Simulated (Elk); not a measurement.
# MnSb: which magnetic order is lowest, part 2 of 2

Aim: find out whether MnSb carries moments, and which collinear order costs least.

Elk 11.2.3 (patched build); PBE; all-electron APW+lo, Dirac cores, scalar-relativistic bands.

So far. Step 2 (Run 1 (ferro ++)): After 21 cycles the largest moment stands at 3.41 μB.

## Step 3: Order 2, typed as antiferro +-

Another pattern of signs weighs the neighbour shells otherwise.

The input, elk.in:

```
tasks
  0

xctype
  20

rgkmax
  7.0

nempty
  12

swidth
  0.001837

reducebf
  0.5

epsengy
  1e-05

maxscl
  100

lmaxi
  3

spinpol
  .true.

sppath
  './'

avec
  7.82346615595 0.00000000000 0.00000000000
  -3.91173307798 6.77532043676 0.00000000000
  0.00000000000 0.00000000000 10.94151426158

atoms
  2
  'Mn.in'
  2
  0.0000000000 0.0000000000 0.0000000000   0.000000 0.000000 -0.175000
  0.0000000000 0.0000000000 0.5000000000   0.000000 0.000000 0.175000
  'Sb.in'
  2
  0.3333333333 0.6666666667 0.2500000000   0.000000 0.000000 0.000000
  0.6666666667 0.3333333333 0.7500000000   0.000000 0.000000 0.000000

ngridk
  8 8 8
```

On the command line:

```sh
$ OMP_NUM_THREADS=4 elk
```

Numbers of over 12 decimals in the logs are rounded to 6 here.

What it wrote:

```text
Warning(gndstate): core states of species 2 leak from the muffin-tin :   0.7876723172E-03

--- INFO.OUT ---
┌─────────────────────────┐
│ Elk code version 11.2.3 │
└─────────────────────────┘

All units are atomic (Hartree, Bohr, etc.)

┌─────────────────────────────────────────────────┐
│ Ground-state run starting from atomic densities │
└─────────────────────────────────────────────────┘

Lattice vectors :
   7.823466156       0.000000000       0.000000000
  -3.911733078       6.775320437       0.000000000
   0.000000000       0.000000000       10.94151426

Species : 1 (Mn)
 parameters loaded from : Mn.in
 name : manganese
 nuclear charge    :   -25.00000000
 electronic charge :    25.00000000
 atomic mass :    100145.9370
 muffin-tin radius :    2.400000000
 number of radial points in muffin-tin :    993
 inner part over the whole radius :   0.9953723401E-02
 number on inner part of muffin-tin    :    700
 approximate nuclear radius :   0.7074591925E-04
 number of mesh points to nuclear radius :    330
 atomic positions (lattice), magnetic fields (Cartesian) :
  1 :   0.00000000  0.00000000  0.00000000    0.00000000  0.00000000 -0.17500000
  2 :   0.00000000  0.00000000  0.50000000    0.00000000  0.00000000  0.17500000

Species : 2 (Sb)
 parameters loaded from : Sb.in
 name : antimony
 nuclear charge    :   -51.00000000
 electronic charge :    51.00000000
 atomic mass :    221954.9021
 muffin-tin radius :    2.600000000
 number of radial points in muffin-tin :   1193
 inner part over the whole radius :   0.9886087340E-02
 number on inner part of muffin-tin    :    850
 approximate nuclear radius :   0.8886795689E-04
 number of mesh points to nuclear radius :    429
 atomic positions (lattice), magnetic fields (Cartesian) :
  1 :   0.33333333 -0.33333333  0.25000000    0.00000000  0.00000000  0.00000000
  2 :  -0.33333333  0.33333333 -0.25000000    0.00000000  0.00000000  0.00000000

Total number of atoms per unit cell :    4
Total muffin-tin volume :    263.0560249
 ratio of muffin-tin to unit cell volume :   0.4535673394

Spin treatment :
 spin-polarised
 global magnetic field (Cartesian) :    0.000000000       0.000000000       0.000000000
 collinear magnetisation in z-direction

Number of Bravais lattice symmetries :   24
Number of crystal symmetries         :   24
Crystal has inversion symmetry
Real symmetric eigensolver will be used

k-point grid :      8     8     8
k-point offset :    0.000000000       0.000000000       0.000000000
k-point set is reduced with full crystal symmetry group
Total number of k-points :       50

Muffin-tin radius times maximum |G+k| :    7.000000000
 using average radius
Maximum |G+k| for APW functions       :    2.800000000
Maximum (1/2)|G+k|²                   :    3.920000000
Maximum |G| for potential and density :    12.00000000
Constant for pseudocharge density :    8
 order of it for each species :   15  15
 order of it for pair densities of each species (exact exchange by exxq0 0: 15) :    9  11
Radial integration step length :    1

G-vector grid sizes :     30    30    42
Number of G-vectors :    16967

Maximum angular momentum used for
 APW functions            :    8
 outer part of muffin-tin :    6
 inner part of muffin-tin :    3

Number of empty states         :     48
Total number of valence states :    158
Total number of core states    :     92

Third-order local-orbitals added for an l without core states : T
Total number of local-orbitals :     76

Exchange-correlation functional :     20     0     0
 Perdew-Burke-Ernzerhof, Phys. Rev. Lett. 77, 3865 (1996)
 gradient requirement :    1
 generalised gradient approximation (GGA)

Smearing type :    3
 Fermi-Dirac
Smearing width :   0.1837000000E-02
Effective electronic temperature (K) :    580.0787206

Mixing type :    3
 Broyden mixing, J. Phys. A: Math. Gen. 17, L317 (1984)

Kohn-Sham potential initialised from atomic data

┌──────────────────────────────┐
│ Self-consistent loop started │
└──────────────────────────────┘

┌─────────────────┐
│ Loop number : 1 │
└─────────────────┘

Energies :
 Fermi                       :     0.111839
 sum of occupied eigenvalues :     -9214.3261462691
 electron kinetic            :      16032.178466166
 core electron kinetic       :      15497.259190833
 Coulomb                     :     -30870.641711143
 Coulomb potential           :     -24645.024537267
 nuclear-nuclear             :     -1667.4703163124
 electron-nuclear            :     -33801.051149441
 Hartree                     :      4597.8797546110
 Madelung                    :     -18548.129442509
 xc potential                :     -601.22886502232
 xc effective B-field        :    -0.269611
 external B-field            :      0.000000
 exchange                    :     -438.93137146353
 correlation                 :     -7.797835
 electron entropic           :    -0.18435388037012E-02
 total energy                :     -15285.194294538
 (external B-field energy excluded from total)

Density of states at Fermi energy :    168.5875179
 (states/Hartree/unit cell)

Estimated indirect band gap :   0.1034183995E-03
 from k-point 12 to k-point 16
Estimated direct band gap   :   0.2750384841E-02
 at k-point 50

Charges :
 core                        :    92.00000000
 valence                     :    60.00000000
 interstitial                :    6.111507130
 muffin-tins (core leakage)
  species : 1 (Mn)
   atom 1                    :    24.28784561     ( -0.2246775672E-06)
   atom 2                    :    24.28784561     ( -0.2246775672E-06)
  species : 2 (Sb)
   atom 1                    :    48.65640083     (  0.8174765486E-03)
   atom 2                    :    48.65640083     (  0.8174765486E-03)
 total in muffin-tins        :    145.8884929
 total calculated charge     :    151.9971805
 total charge                :    152.0000000
 error                       :   0.2819505608E-02

Moments :
 interstitial                :  -0.1044798000E-15
 muffin-tins
  species : 1 (Mn)
   atom 1                    :    2.699805482
   atom 2                    :   -2.699805482
  species : 2 (Sb)
   atom 1                    :   0.1430548660E-19
   atom 2                    :   0.1430548660E-19
 total in muffin-tins        :   0.2861097321E-19
 total moment                :  -0.1044511890E-15

[... earlier loops left out ...]

┌──────────────────┐
│ Loop number : 21 │
└──────────────────┘

Energies :
 Fermi                       :     0.256437
 sum of occupied eigenvalues :     -9198.2397495210
 electron kinetic            :      16029.203955125
 core electron kinetic       :      15496.671395223
 Coulomb                     :     -30867.565588998
 Coulomb potential           :     -24645.865481121
 nuclear-nuclear             :     -1667.4703163124
 electron-nuclear            :     -33793.503824801
 Hartree                     :      4593.4085521161
 Madelung                    :     -18544.632848437
 xc potential                :     -581.15557562184
 xc effective B-field        :    -0.422648
 external B-field            :      0.000000
 exchange                    :     -438.41833725183
 correlation                 :     -7.783737
 electron entropic           :    -0.12077701989587E-02
 total energy                :     -15284.564915997
 (external B-field energy excluded from total)

Density of states at Fermi energy :    108.9325065
 (states/Hartree/unit cell)

Estimated indirect band gap :   0.2023334382E-03
 from k-point 17 to k-point 33
Estimated direct band gap   :   0.3910006363E-02
 at k-point 38

Charges :
 core                        :    92.00000000
 valence                     :    60.00000000
 interstitial                :    6.442063302
 muffin-tins (core leakage)
  species : 1 (Mn)
   atom 1                    :    23.70843509     ( -0.2246773860E-06)
   atom 2                    :    23.70843509     ( -0.2246773860E-06)
  species : 2 (Sb)
   atom 1                    :    49.07053326     (  0.7876723172E-03)
   atom 2                    :    49.07053326     (  0.7876723172E-03)
 total in muffin-tins        :    145.5579367
 total calculated charge     :    151.9972374
 total charge                :    152.0000000
 error                       :   0.2762640149E-02

Moments :
 interstitial                :   0.4523695468E-15
 muffin-tins
  species : 1 (Mn)
   atom 1                    :    3.355168942
   atom 2                    :   -3.355168942
  species : 2 (Sb)
   atom 1                    :   0.2232295070E-19
   atom 2                    :   0.2232295070E-19
 total in muffin-tins        :   0.4464590139E-19
 total moment                :   0.4524141927E-15

┌──────────────────────────────┐
│ Self-consistent loop stopped │
└──────────────────────────────┘

Warning : core states of species 2 leak from the muffin-tin :   0.7876723172E-03

Wrote STATE.OUT
```

Elapsed: 7.5 min, on 4 threads of Arm Neoverse N1, shared host; peak memory 0.47 GiB.

Spin moment in the muffin-tin sphere by atom:

| atom | spin moment in the muffin-tin sphere (μB) |
| --- | --- |
| Mn1 | 3.36 |
| Mn2 | -3.36 |
| Sb3 | 0.00 |
| Sb4 | 0.00 |

Numbers from this step:

```yaml
density_of_states_at_the_fermi_level: 4.003 states/eV/cell
moment_between_the_spheres: 0 μB
magnetization: 0 μB
final_state: antiferromagnetic
```

It lies 105 meV a seeded atom over the first start, and its largest moment is 3.36 μB against 3.41 μB.

## Step 4: Order 3, typed as no spin polarisation

A run without seeds gives the energy of the state without moments.

Edit elk.in of step 3 so:

```diff
@@ -15,5 +15,2 @@
 
-reducebf
-  0.5
-
 epsengy
@@ -26,5 +23,2 @@
   3
-
-spinpol
-  .true.
 
@@ -42,4 +36,4 @@
   2
-  0.0000000000 0.0000000000 0.0000000000   0.000000 0.000000 -0.175000
-  0.0000000000 0.0000000000 0.5000000000   0.000000 0.000000 0.175000
+  0.0000000000 0.0000000000 0.0000000000   0.000000 0.000000 0.000000
+  0.0000000000 0.0000000000 0.5000000000   0.000000 0.000000 0.000000
   'Sb.in'
```

On the command line:

```sh
$ OMP_NUM_THREADS=4 elk
```

What it wrote:

```text
Warning(gndstate): core states of species 2 leak from the muffin-tin :   0.7798606763E-03

--- INFO.OUT ---
┌─────────────────────────┐
│ Elk code version 11.2.3 │
└─────────────────────────┘

All units are atomic (Hartree, Bohr, etc.)

┌─────────────────────────────────────────────────┐
│ Ground-state run starting from atomic densities │
└─────────────────────────────────────────────────┘

Lattice vectors :
   7.823466156       0.000000000       0.000000000
  -3.911733078       6.775320437       0.000000000
[...]
atom 2                    :    23.76378134     ( -0.2246774660E-06)
  species : 2 (Sb)
   atom 1                    :    48.99183168     (  0.7798606763E-03)
   atom 2                    :    48.99183168     (  0.7798606763E-03)
 total in muffin-tins        :    145.5112260
 total calculated charge     :    151.9976230
 total charge                :    152.0000000
 error                       :   0.2376997260E-02

┌──────────────────────────────┐
│ Self-consistent loop stopped │
└──────────────────────────────┘

Warning : core states of species 2 leak from the muffin-tin :   0.7798606763E-03

Wrote STATE.OUT

[key lines of the parts left out:]
total energy                :     -15284.500883361
```

It took 46 s on 4 threads; peak memory 0.18 GiB; 2.9 min of CPU time.

This step gave:

* density of states at the Fermi level: 11.66 states/eV/cell
* final state: non-magnetic (no spin polarisation)

It lies 976 meV a seeded atom over the first start.

## Step 5: Energies of the orders

These are free energies at a smearing of 0.05 eV, so its entropy term is in the differences. They are divided by the number of seeded atoms, so that cells of unlike size compare.

Orders:

| start | final state | typed order kept | energy over the lowest (meV a seeded atom) | largest sphere moment (μB) | net moment (μB a primitive cell) | DOS at the Fermi level (states/eV a primitive cell) | mesh matched | CPU time (s) |
| --- | --- | --- | --- | --- | --- | --- | --- | --- |
| ferro ++ | ferromagnetic | yes | 0 | 3.415 | 6.697 | 2.182 | yes | 2327 |
| antiferro +- | antiferromagnetic | yes | 105 | 3.355 | 0 | 4.003 | yes | 1734 |
| no spin polarisation | non-magnetic | - | 976.2 | 0 | 0 | 11.66 | yes | 172.5 |

## Step 6: Results

- lowest state found: ferromagnetic (typed ferro ++)
- largest site moment: 3.41 μB
- next state: antiferromagnetic, 105 meV a seeded atom higher
- energy gained by spin polarisation: 976 meV a seeded atom

The lowest state found is ferromagnetic, reached from the start ferro ++, with moments up to 3.41 μB. The next state costs 105 meV a seeded atom. Forming the largest moments gains far more than ordering them, so they should outlast the ordering temperature. This is the lowest of 3 finished starts, no proof of the ground state.

[Logs and program files are shortened in this print: banners, set-up blocks, solver, clock and traceback lines can be left out without a mark of their own.]

[Logs are printed without paths, hosts, clocks, repeated set-up lines and the standing remarks that a program may print on its own settings, such as how far it seeks lower states.]

[Hosts, paths, dates, database ids (printed as entryN), source tags and the programs' standing remarks are cut or masked in the printed files.]

[Where a cell is said to come from a database of computed structures, the database is the Materials Project.]
